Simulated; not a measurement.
# Angle-resolved view of the (111) face of CsCl-type YCu (slab Y6Cu5)

Wanted: the bands by layer, the work function or ionisation potential, and valence spectra of the (111) face of CsCl-type YCu (slab Y6Cu5).

Method: DFT, LDA, plane-wave PAW, default files, scalar-relativistic.

## (1) Starting point

It takes space group Pm-3m (No. 221, cubic). The conventional cell has a = 3.458 Å, b = 3.458 Å, c = 3.458 Å, α = 90.00°, β = 90.00°, γ = 90.00°. Nearest to Y lie 8 Cu at 2.99 Å. Nearest to Cu lie 8 Y at 2.99 Å. Farther neighbours are not listed.

## (2) The crystal that the slab is cut from

The crystal itself, as given and without relaxation, is the reference for what the surface changes.

Input file input.yaml:

```yaml
crystal:
  lattice:
    - [3.45811539, 0.0, 0.0]
    - [0.0, 3.45811539, 0.0]
    - [0.0, 0.0, 3.45811539]
  atoms:
    - { symbol: "Y", position: [0.0, 0.0, 0.0] }
    - { symbol: Cu, position: [0.5, 0.5, 0.5] }
kpoints:
  mp_grid: { grid: [12, 12, 12] }
scf:
  occupations: { method: fermi_dirac, width: 0.05 }
  n_extra_bands: 12
hamiltonian:
  xc: lda
  pseudopotentials: { kind: paw }
output:
  forces: true
  stress: true
  dos:
    projected: true
    de: 0.05
    e_range: [-30, 12]
    nscf_kmesh: { grid: [16, 16, 16] }
```

Launch:

```console
$ dft run input.yaml --threads 4 --pin off --max-ram 14336MiB --backend cpu --events-out ev --progress --plain --runs-dir out
```

Numbers of over 12 decimals in the logs are rounded to 6 here.

Output:

```text
scf.n_extra_bands = 12 over 15 filled bands (N_el = 30.0): the run solves 27 bands
Engine: dft, aarch64-unknown-linux-gnu
Pseudopotentials: kind: paw
Pseudopotential: Y, paw, valence charge 11, recommended cutoff 420 eV (normal), Y.paw
Pseudopotential: Cu, paw, valence charge 19, recommended cutoff 420 eV (normal), Cu.paw
Functional definition: SPW92
  exchange = slater_x
  correlation = pw_c
Crystal: 2 atoms, lattice volume = 41.354 Å³
Basis set: ecut = 420 eV, 799 PW (Γ)
Bands: 27, of which v1, the nominal top of the filled ones, is band 15 counted from 1 (14 counted from 0)
Symmetry: 48 space group operations
Space group: Pm-3m (ITA 221), of the structure as read, at distance tolerance 3.5e-5 Å
k-points: 84 of 1728
Non-local potential: Y, projectors of the file, l = 0: 3, l = 1: 2, l = 2: 2, l = 3: 1
Non-local potential: Cu, projectors of the file, l = 0: 3, l = 1: 2, l = 2: 3, l = 3: 1
PAW form: soft (Blöchl's): semilocal exchange-correlation on the pseudo side does not see the compensation charge
PAW frozen core: Y, regenerated for the run's functional, and the local potential with it (the file was generated under x = pbe(κ = 0.804, μ = 0.219515), c = pbe(β = 0.066725))
PAW frozen core: Cu, regenerated for the run's functional, and the local potential with it (the file was generated under x = pbe(κ = 0.804, μ = 0.219515), c = pbe(β = 0.066725))
PAW one-centre angular grid: Y, 590 points (default); XC on 64 Gauss nodes
PAW one-centre angular grid: Cu, 590 points (default); XC on 64 Gauss nodes
Initial density: superposition of atomic densities (neutral atoms: chi_scale 0, normalization atom), corrected by the library's trained network
Initial wavefunctions: pseudopotential atomic-orbital guess
Functional: x = slater, c = lda
SCF iter   1: F=—  HF=-10301.694981 eV  |F-HF|=—  |Δ(HF+E_count)|=         —  Δρ=1.38e-2  dr2=3.45e-2  ethr=1.77e-3  ⟨swp⟩=5.7  Hψ=10135  notcnv=0  defer=56
preconditioner: auto → Kerker (q_TF=auto, 2.586 Å⁻¹)  [metal: Δε(μ)=0.048 eV  Ē_g=17.057 eV  σ=0.050 eV  W_gap=0.23  n_scr=18 (ndim 8)  ℏωp=25.8 eV  f_vac=0.000  D(μ)=1.08/eV (n_scr^D=6)]
SCF iter   2: F=—  HF=-10301.688535 eV  |F-HF|=—  |Δ(HF+E_count)|=   6.45e-3  Δρ=2.82e-3  dr2=1.30e-3  ethr=1.15e-4  ⟨swp⟩=2.0  Hψ=4068  notcnv=0  defer=317
SCF iter   3: F=—  HF=-10301.688250 eV  |F-HF|=—  |Δ(HF+E_count)|=   2.85e-4  Δρ=1.84e-3  dr2=5.34e-4  ethr=4.33e-6  ⟨swp⟩=1.3  Hψ=2013  notcnv=0  defer=317
SCF iter   4: F=—  HF=-10301.688080 eV  |F-HF|=—  |Δ(HF+E_count)|=   1.70e-4  Δρ=1.86e-4  dr2=1.80e-5  ethr=1.78e-6  ⟨swp⟩=2.0  Hψ=2103  notcnv=0  defer=317
SCF iter   5: F=—  HF=-10301.688079 eV  |F-HF|=—  |Δ(HF+E_count)|=   5.86e-8  Δρ=8.17e-5  dr2=3.63e-6  ethr=5.98e-8  ⟨swp⟩=2.4  Hψ=2706  notcnv=0  defer=317
SCF iter   6: F=—  HF=-10301.688079 eV  |F-HF|=—  |Δ(HF+E_count)|=   8.88e-8  Δρ=8.57e-6  dr2=1.88e-8  ethr=3.33e-10  ⟨swp⟩=7.6  Hψ=10442  notcnv=0
SCF iter   7: F=-10301.688079 eV  HF=-10301.688079 eV  |F-HF|=4.59e-9  |Δ(HF+E_count)|=   4.11e-9  Δρ=3.72e-6  dr2=4.09e-9  ethr=6.25e-11  ⟨swp⟩=4.0  Hψ=5505  notcnv=0
SCF 1 converged in 7 iterations: F = -10301.688079 eV  dr2 = 4.09e-9
  greatest PAW one-centre occupation: 1.000 electrons in one spin orbital (limit 2), on the Cu atom at site 1 (counted from 0), in its partial waves of l = 0
NSCF: frozen V_eff on 165 k-points
SCF converged after 7 iterations
Free energy (F): -10301.688079 eV
Harris-Foulkes:  -10301.688079 eV  (|F-HF|=4.59e-9)
Internal energy: -10301.678262 eV  (E = F + TS)
E sigma→0 (E₀):  -10301.683170 eV
Entropy (-TS):   -0.009818 eV (-4.909 meV/atom)
Fermi energy:    12.133079 eV
--- Per-component energies (eV) ---
  E_band       = -539.802137
  E_kinetic    = 606.019598
  E_local      = -5692.136729  (includes V_loc(G=0)·N_el)
  E_nonlocal   = 445.045380
  E_hartree    = 2460.195684
  E_xc         = -260.783134
  E_vxc        = -314.051185  (∫ρ·V_xc dr)
  E_paw        = -4315.583716  (= ΣΔE_a)
  E_vpaw       = -505.075831  (= ΣTr[D̂ρ^β])
  E_aug_tail   = 0.000200  (compensation charges beyond the density's cutoff)
  E_ewald      = -3545.214791
  E_core_change = 0.779246  (= ΣΔE_core)
  E_smearing   = -0.009818  (= −TS)
  E_closure    = -0.000000  (closes the sum)
  Σ components = -10301.688079   (vs F -10301.688079, Δ=0.00e0)
--- Forces (eV/Å), atoms counted from 1 ---
  atom   1  Y     -0.00000000     0.00000000    -0.00000000
  atom   2  Cu     0.00000000    -0.00000000    -0.00000000
  max |Σ_I F_I| component: 5.32e-29 eV/Å
--- Stress (GPa, compression-positive) ---
       -5.018943      -0.000000       0.000000
        0.000000      -5.018943       0.000000
        0.000000       0.000000      -5.018943
  P = ⅓ Tr σ = -5.0189 GPa (-50.189 kbar)
--- Band table (eV; the first three rows and the last of 84) ---
  k-point 0: bands = [... 11 lower, 9.2007, 9.2007, 9.2007, 12.5661, 12.5661, 16.8608, 16.8608, 16.8608, ... 8 higher]
  k-point 1: bands = [... 11 lower, 9.1968, 9.1968, 9.2060, 12.5588, 12.5776, 16.3211, 16.3211, 16.8593, ... 8 higher]
  k-point 2: bands = [... 11 lower, 9.1864, 9.1864, 9.2205, 12.5239, 12.5379, 15.5250, 15.5250, 16.8553, ... 8 higher]
  k-point 83: bands = [... 11 lower, 9.5013, 9.5013, 10.4522, 10.4522, 10.4522, 13.5890, 18.2915, 18.2915, ... 8 higher]
```

Wall time 2.5 s (4 threads of Arm Neoverse V2, shared host); peak memory 0.38 GiB; 9.1 s of CPU time.

The column dr2 measures how far the density is from self-consistency, as an energy; F and HF (Harris–Foulkes) agree once it is small.

Numbers from this step:

| Item | Value |
| --- | --- |
| free energy | -10301.6881 eV |
| energy at zero smearing | -10301.6832 eV |
| smearing term TS | 0.009818 eV |
| Fermi energy | 12.13 eV |
| symmetry operations | 48 |
| pressure | -5.019 GPa |
| zero of energy | Fermi level |
| share of occupied states in no projected shell | 0.0097 of the occupied states in the window |
| DOS at the Fermi level | 1.116 states/eV/cell |

Simulated valence spectra by photon energy, shown to 13 eV, since a deeper line would dwarf them at some energies; the 100 % can be that line's tail at the edge; this run's widths, added to any smearing of the DOS itself: Gaussian 0.6 eV, Lorentzian 0.2 eV plus 0.03 an eV of depth. Intensity against binding energy, zero at the Fermi level; values in % of the maximum within 13 eV:

| binding energy (eV) | 21.2 eV | 60 eV | 400 eV | 1486.7 eV | 8047.8 eV |
| --- | --- | --- | --- | --- | --- |
| -1.0 | 1.87 | 0.421 | 0.466 | 0.633 | 1.87 |
| -0.5 | 5.91 | 0.685 | 0.836 | 1.27 | 3.88 |
| 0.0 | 30.7 | 1.85 | 2.66 | 4.77 | 16.2 |
| 0.5 | 58.4 | 3.37 | 4.91 | 9.03 | 34.3 |
| 1.0 | 49.2 | 3.63 | 4.90 | 8.44 | 32.4 |
| 1.5 | 27.4 | 4.46 | 5.11 | 7.15 | 24.4 |
| 2.0 | 27.1 | 11.2 | 11.7 | 13.5 | 33.3 |
| 2.5 | 47.8 | 38.6 | 38.9 | 40.4 | 60.4 |
| 3.0 | 93.8 | 96.2 | 96.2 | 96.1 | 96.8 |
| 3.5 | 79.5 | 64.4 | 64.8 | 66.6 | 85.8 |
| 4.0 | 38.6 | 17.9 | 18.6 | 21.9 | 68.5 |
| 4.5 | 14.3 | 5.48 | 5.77 | 8.10 | 47.6 |
| 5.0 | 5.28 | 2.33 | 2.44 | 3.96 | 33.0 |
| 5.5 | 2.60 | 1.33 | 1.39 | 2.47 | 24.0 |
| 6.0 | 1.49 | 0.859 | 0.895 | 1.62 | 15.8 |
| 6.5 | 0.947 | 0.588 | 0.611 | 1.000 | 7.75 |
| 7.0 | 0.670 | 0.427 | 0.445 | 0.664 | 3.56 |
| 7.5 | 0.513 | 0.332 | 0.348 | 0.529 | 2.53 |
| 8.0 | 0.409 | 0.268 | 0.283 | 0.456 | 2.20 |
| 8.5 | 0.335 | 0.222 | 0.237 | 0.411 | 2.07 |
| 9.0 | 0.280 | 0.188 | 0.203 | 0.383 | 2.03 |
| 9.5 | 0.238 | 0.163 | 0.178 | 0.366 | 2.05 |
| 10.0 | 0.205 | 0.143 | 0.159 | 0.357 | 2.10 |
| 10.5 | 0.178 | 0.127 | 0.144 | 0.356 | 2.19 |
| 11.0 | 0.157 | 0.115 | 0.133 | 0.361 | 2.32 |
| 11.5 | - | 0.105 | 0.125 | 0.372 | 2.47 |
| 12.0 | - | 0.0977 | 0.119 | 0.387 | 2.66 |
| 12.5 | - | 0.0919 | 0.115 | 0.409 | 2.89 |

Recipe: projected DOS times atomic cross section and asymmetry factor (linear light, 30° from the polarisation), occupied states only, Fermi edge at 300 K, a Lorentzian width of 0.2 eV growing by 0.03 eV per eV of binding energy, and a resolution of 0.6 eV. Curves are cut 10 eV under the photon energy, above any shell that the free atom's threshold puts out of reach, or at the lower edge of the window: 11.2 eV at 21.2 eV, 24.4 eV at 60 eV, 24.4 eV at 400 eV, 24.4 eV at 1486.7 eV and 24.4 eV at 8047.8 eV. Matrix elements of the solid and inelastic losses aren't modelled, nor non-dipole terms, which matter above 3 keV.

Share of each shell in the spectrum's area (%), by photon energy:

| shell | 21.2 eV | 60 eV | 400 eV | 1486.7 eV | 8047.8 eV |
| --- | --- | --- | --- | --- | --- |
| Y 5s | 0.3 | 0.3 | 0.3 | 0.9 | 3.7 |
| Y 4p | 0.0 | 11.4 | 19.3 | 61.7 | 86.5 |
| Y 4d | 66.4 | 1.5 | 4.1 | 4.1 | 1.0 |
| Cu 4s | 0.3 | 0.4 | 0.5 | 1.5 | 4.9 |
| Cu 3d | 32.8 | 86.3 | 75.7 | 31.5 | 3.8 |

Cross sections used, in Mb an electron:

| shell | 21.2 eV | 60 eV | 400 eV | 1486.7 eV | 8047.8 eV |
| --- | --- | --- | --- | --- | --- |
| Y 5s | 0.034 | 0.025 | 0.0018 | 2.0e-4 | 6.6e-6 |
| Y 4p | - | 0.17 | 0.020 | 0.0021 | 2.9e-5 |
| Y 4d | 4.2 | 0.040 | 0.012 | 4.0e-4 | 1.0e-6 |
| Cu 4s | 0.027 | 0.028 | 0.0027 | 2.8e-4 | 7.6e-6 |
| Cu 3d | 0.80 | 1.0 | 0.051 | 8.0e-4 | 1.0e-6 |

At this lattice the functional leaves a pressure of -5.0 GPa, which narrows the bands against the functional's own equilibrium. At the Fermi level the DOS is 1.12 states/eV a cell, and on the broadened curves Y 4d holds 69 % of the total there.

## (3) Relaxation

System of this step: Y6Cu5. The cell holds 11 atoms: 6 Y and 5 Cu. Its edges and angles: a = 4.891 Å, b = 4.891 Å, c = 25.983 Å, α = 90.0°, β = 90.0°, γ = 60.0°. It derives from YCu. How the cell was made: not stoichiometric; both faces alike. Regions: L1, 1 atom (1 Y); L2, 1 atom (1 Cu); L3, 1 atom (1 Y); mid, 3 atoms (2 Y and 1 Cu); rest, 5 atoms (3 Cu and 2 Y). Vacuum lies along c.

Levels and vacuum steps follow bond lengths, so the atoms are relaxed first. 4 atoms are held to stand for the bulk.

Input file input.yaml:

```yaml
crystal:
  lattice:
    - [4.8905136848, 0.0, 0.0]
    - [2.4452568424, 4.2353090886, 0.0]
    - [0.0, 0.0, 25.9827192565]
  atoms:
    - { symbol: "Y", position: [1.0, 0.0, 0.69210305] }
    - { symbol: Cu, position: [0.333333333, 0.333333333, 0.65368244] }
    - { symbol: "Y", position: [0.666666667, 0.666666667, 0.61526183] }
    - { symbol: Cu, position: [1.0, 0.0, 0.57684122] }
    - { symbol: "Y", position: [0.333333333, 0.333333333, 0.53842061] }
    - { symbol: Cu, position: [0.666666667, 0.666666667, 0.5] }
    - { symbol: "Y", position: [1.0, 0.0, 0.46157939] }
    - { symbol: Cu, position: [0.333333333, 0.333333333, 0.42315878] }
    - { symbol: "Y", position: [0.666666667, 0.666666667, 0.38473817] }
    - { symbol: Cu, position: [1.0, 0.0, 0.34631756] }
    - { symbol: "Y", position: [0.333333333, 0.333333333, 0.30789695] }
kpoints:
  mp_grid: { grid: [6, 6, 1] }
scf:
  occupations: { method: fermi_dirac, width: 0.05 }
  n_extra_bands: 10
hamiltonian:
  xc: lda
  pseudopotentials: { kind: paw }
output:
  forces: true
  write_potential: true
  volumetric_format: []
relax:
  f_tol: 0.03
  max_steps: 45
  constraints: [{ sites: [3, 4, 5, 6] }]
```

Output:

```text
Warning: crystal.symmetry: narrowed to the stabiliser of the relax constraints — unitary ops 12 → 6; lowered at sites 3, 7 (the operations that carried what is held of a site onto what its image site leaves free; the constrained walk keeps no symmetry that its constraints do not admit)
[...]
Crystal: 11 atoms, lattice volume = 538.176 Å³
Basis set: ecut = 420 eV, 10545 PW (Γ)
Bands: 91, of which v1, the nominal top of the filled ones, is band 81 counted from 1 (80 counted from 0)
Symmetry: 6 space group operations
k-points: 7 of 36 (time reversal used)
[...]
SCF iter   1: F=—  HF=-55250.794392 eV  |F-HF|=—  |Δ(HF+E_count)|=         —  Δρ=7.73e-3  dr2=3.27e-1  ethr=1.77e-3  ⟨swp⟩=7.3  Hψ=2458  notcnv=0
[...]
SCF iter   8: F=-55250.748854 eV  HF=-55250.748854 eV  |F-HF|=6.33e-7  |Δ(HF+E_count)|=   1.44e-5  Δρ=3.14e-5  dr2=8.01e-6  ethr=1.40e-8  ⟨swp⟩=10.6  Hψ=5461  notcnv=0
SCF 1 converged in 8 iterations: F = -55250.748854 eV  dr2 = 8.01e-6
[...]
relax step   1: F+E_penalty+E_count = -55250.74885373 eV  Δ(F+E_penalty+E_count) = +0.000e0 eV  max|allowed force component| = 6.106e-1 eV/Å  Δτ_max = 0.0000 Å  (8 SCF iters, dr2 threshold 2.25e-5 eV, accepted)
[...]
iter 1 solved again at ethr=5.70e-4 eV; its pass at ethr=3.10e-3 eV (dr2=9.17e-1 eV) is discarded
[...]
SCF iter   9: F=-55250.951680 eV  HF=-55250.951679 eV  |F-HF|=2.61e-7  |Δ(HF+E_count)|=   3.19e-6  Δρ=2.04e-5  dr2=1.91e-6  ethr=1.45e-8  ⟨swp⟩=10.9  Hψ=5705  notcnv=0
SCF 2 converged in 9 iterations: F = -55250.951680 eV  dr2 = 1.91e-6
relax step   2: F+E_penalty+E_count = -55250.95167965 eV  Δ(F+E_penalty+E_count) = -2.028e-1 eV  max|allowed force component| = 1.669e-1 eV/Å  Δτ_max = 0.1990 Å  (9 SCF iters, dr2 threshold 2.33e-5 eV, accepted)
SCF iter   1: F=—  HF=-55251.069351 eV  |F-HF|=—  |Δ(HF+E_count)|=         —  Δρ=8.05e-3  dr2=8.46e-1  ethr=2.24e-3  ⟨swp⟩=3.7  Hψ=1397  notcnv=0
[...]
SCF iter   9: F=-55250.979732 eV  HF=-55250.979731 eV  |F-HF|=6.65e-7  |Δ(HF+E_count)|=   9.03e-7  Δρ=1.40e-5  dr2=1.02e-6  ethr=1.08e-9  ⟨swp⟩=9.7  Hψ=5215  notcnv=0
SCF 3 converged in 9 iterations: F = -55250.979732 eV  dr2 = 1.02e-6
relax step   3: F+E_penalty+E_count = -55250.97973153 eV  Δ(F+E_penalty+E_count) = -2.805e-2 eV  max|allowed force component| = 7.489e-2 eV/Å  Δτ_max = 0.1066 Å  (9 SCF iters, dr2 threshold 1.74e-6 eV, accepted)
SCF iter   1: F=—  HF=-55250.989763 eV  |F-HF|=—  |Δ(HF+E_count)|=         —  Δρ=2.12e-3  dr2=6.95e-2  ethr=6.13e-4  ⟨swp⟩=3.1  Hψ=1027  notcnv=0
[...]
SCF iter  10: F=-55250.981906 eV  HF=-55250.981906 eV  |F-HF|=5.74e-9  |Δ(HF+E_count)|=   3.67e-8  Δρ=1.70e-6  dr2=1.40e-8  ethr=6.21e-11  ⟨swp⟩=9.1  Hψ=4253  notcnv=0
SCF 4 converged in 10 iterations: F = -55250.981906 eV  dr2 = 1.40e-8
relax step   4: F+E_penalty+E_count = -55250.98190566 eV  Δ(F+E_penalty+E_count) = -2.174e-3 eV  max|allowed force component| = 2.443e-2 eV/Å  Δτ_max = 0.0420 Å  (10 SCF iters, accepted)
NSCF: frozen V_eff on 7 k-points
the search or the solves at the SCF's close seem to have found levels that the self-consistency loop had missed (the run counts 2). By its estimate they hold under 1e-12 electrons; where the run keeps them, the occupations were computed again with them
WARN: The output density's exchange-correlation potential varies sharply where the density is thin. Do not read a vacuum level from v_tot or v_xc, or from such a field of the output density. On a cell that repeats whose density bears no net charge and no dipole along the vacuum's axis use v_es (v_loc + v_h of the components); under efield.dipole_correction with no amplitude use v_es + v_field, which holds any externa [...]
SCF converged after 10 iterations
Free energy (F): -55250.981906 eV
[...]
Internal energy: -55250.906371 eV  (E = F + TS)
E sigma→0 (E₀):  -55250.944138 eV
Entropy (-TS):   -0.075534 eV (-6.867 meV/atom)
Fermi energy:    3.775981 eV
[...]
--- Forces (eV/Å), atoms counted from 1 ---
  atom   1  Y      0.00000000    -0.00000000    -0.00899858
  atom   2  Cu     0.00000000     0.00000000     0.02442710
  atom   3  Y     -0.00000000    -0.00000000    -0.02085797
  atom   4  Cu    -0.00000000     0.00000000    -0.00549985
  atom   5  Y      0.00000000    -0.00000000    -0.16445973
  atom   6  Cu    -0.00000000     0.00000000    -0.00224257
  atom   7  Y     -0.00000000     0.00000000     0.15147257
  atom   8  Cu     0.00000000    -0.00000000     0.01173913
  atom   9  Y      0.00000000     0.00000000     0.02292754
  atom  10  Cu    -0.00000000     0.00000000    -0.02389318
  atom  11  Y     -0.00000000     0.00000000     0.01532498
  max |Σ_I F_I| component: 6.05e-5 eV/Å
--- Band table (eV; the first three rows and the last of 7) ---
  k-point 0: bands = [... 77 lower, 2.8386, 2.8386, 3.8387, 3.8387, 3.9702, 4.0495, 4.1616, 4.1616, ... 6 higher]
  k-point 1: bands = [... 77 lower, 2.7060, 3.0667, 3.3074, 3.8231, 3.9675, 4.0493, 4.1567, 4.1803, ... 6 higher]
  k-point 2: bands = [... 77 lower, 3.1762, 3.3203, 3.4485, 3.6371, 3.8520, 4.0962, 4.2290, 4.2857, ... 6 higher]
  k-point 6: bands = [... 77 lower, 2.7380, 3.3295, 3.3310, 4.0146, 4.1042, 4.2021, 4.2027, 4.6393, ... 6 higher]
--- Relaxed structure (4 steps of the walk, 4 accepted, 0 SCFs on fresh bases) ---
  F+E_penalty+E_count = -55250.98190566 eV   max|allowed force component| = 2.443e-2 eV/Å
  atoms:
    - { symbol: Y, position: [1.000000, -2.2709107320115743e-17, 0.682590] }
    - { symbol: Cu, position: [0.333333, 0.333333, 0.645923] }
    - { symbol: Y, position: [0.666667, 0.666667, 0.609974] }
    - { symbol: Cu, position: [1.000000, -2.2709107320115743e-17, 0.57684122] }
    - { symbol: Y, position: [0.333333, 0.333333, 0.53842061] }
    - { symbol: Cu, position: [0.666667, 0.666667, 0.5] }
    - { symbol: Y, position: [1.000000, -2.2709107320115743e-17, 0.46157939] }
    - { symbol: Cu, position: [0.333333, 0.333333, 0.422876] }
    - { symbol: Y, position: [0.666667, 0.666667, 0.389921] }
    - { symbol: Cu, position: [1.000000, -2.2709107320115743e-17, 0.354034] }
    - { symbol: Y, position: [0.333333, 0.333333, 0.317180] }
```

Elapsed: 40 s, on 4 threads; peak memory 1.3 GiB; 2.6 min of CPU time.

Relaxation path:

| step | energy less that of the first step (eV) | largest force component (eV/Å) |
| --- | --- | --- |
| 1 | 0.0000 | 0.6106 |
| 2 | -0.2028 | 0.1669 |
| 3 | -0.2309 | 0.0749 |
| 4 | -0.2331 | 0.0244 |

The atoms that moved most (Å):

| atom | dx | dy | dz | length |
| --- | --- | --- | --- | --- |
| Y1 | 0.000 | 0.000 | -0.247 | 0.247 |
| Y11 | 0.000 | 0.000 | 0.241 | 0.241 |
| Cu2 | 0.000 | 0.000 | -0.202 | 0.202 |
| Cu10 | 0.000 | 0.000 | 0.200 | 0.200 |
| Y3 | 0.000 | 0.000 | -0.137 | 0.137 |
| Y9 | 0.000 | 0.000 | 0.135 | 0.135 |
| Cu8 | 0.000 | 0.000 | -0.007 | 0.007 |

The relaxed structure:

```cif
data_structure
_symmetry_space_group_name_H-M 'P 1'
_symmetry_Int_Tables_number 1
_cell_length_a 4.8905
_cell_length_b 4.8905
_cell_length_c 25.9827
_cell_angle_alpha 90.000
_cell_angle_beta 90.000
_cell_angle_gamma 60.000
_cell_volume 538.18
loop_
_atom_site_label
_atom_site_type_symbol
_atom_site_fract_x
_atom_site_fract_y
_atom_site_fract_z
_atom_site_occupancy
Y1 Y 0.00000 0.00000 0.68259 1
Cu2 Cu 0.33333 0.33333 0.64592 1
Y3 Y 0.66667 0.66667 0.60997 1
Cu4 Cu 0.00000 0.00000 0.57684 1
Y5 Y 0.33333 0.33333 0.53842 1
Cu6 Cu 0.66667 0.66667 0.50000 1
Y7 Y 0.00000 0.00000 0.46158 1
Cu8 Cu 0.33333 0.33333 0.42288 1
Y9 Y 0.66667 0.66667 0.38992 1
Cu10 Cu 0.00000 0.00000 0.35403 1
Y11 Y 0.33333 0.33333 0.31718 1
```

This step gave:

```yaml
free_energy: -55250.9819 eV
energy_at_zero_smearing: -55250.9441 eV
smearing_term_ts: 0.07553 eV
fermi_energy: 3.776 eV
symmetry_operations: 6
work_function_upper_face: 2.763 eV
work_function_lower_face: 2.763 eV
```

The relaxation ends 21 meV an atom lower, with a largest force component of 0.024 eV/Å on the free atoms.

(Continued in part 2 of 4.)

[Logs are printed without paths, hosts, clocks, repeated set-up lines and the standing remarks that a program may print on its own settings, such as how far it seeks lower states.]

[Hosts, paths, dates, database ids (printed as entryN), source tags and the programs' standing remarks are cut or masked in the printed files.]

[Maps of the electrostatic potential energy from the program leave out the sawtooth potential of an applied field or a dipole correction, so their vacuum need not be flat; work functions include it.]
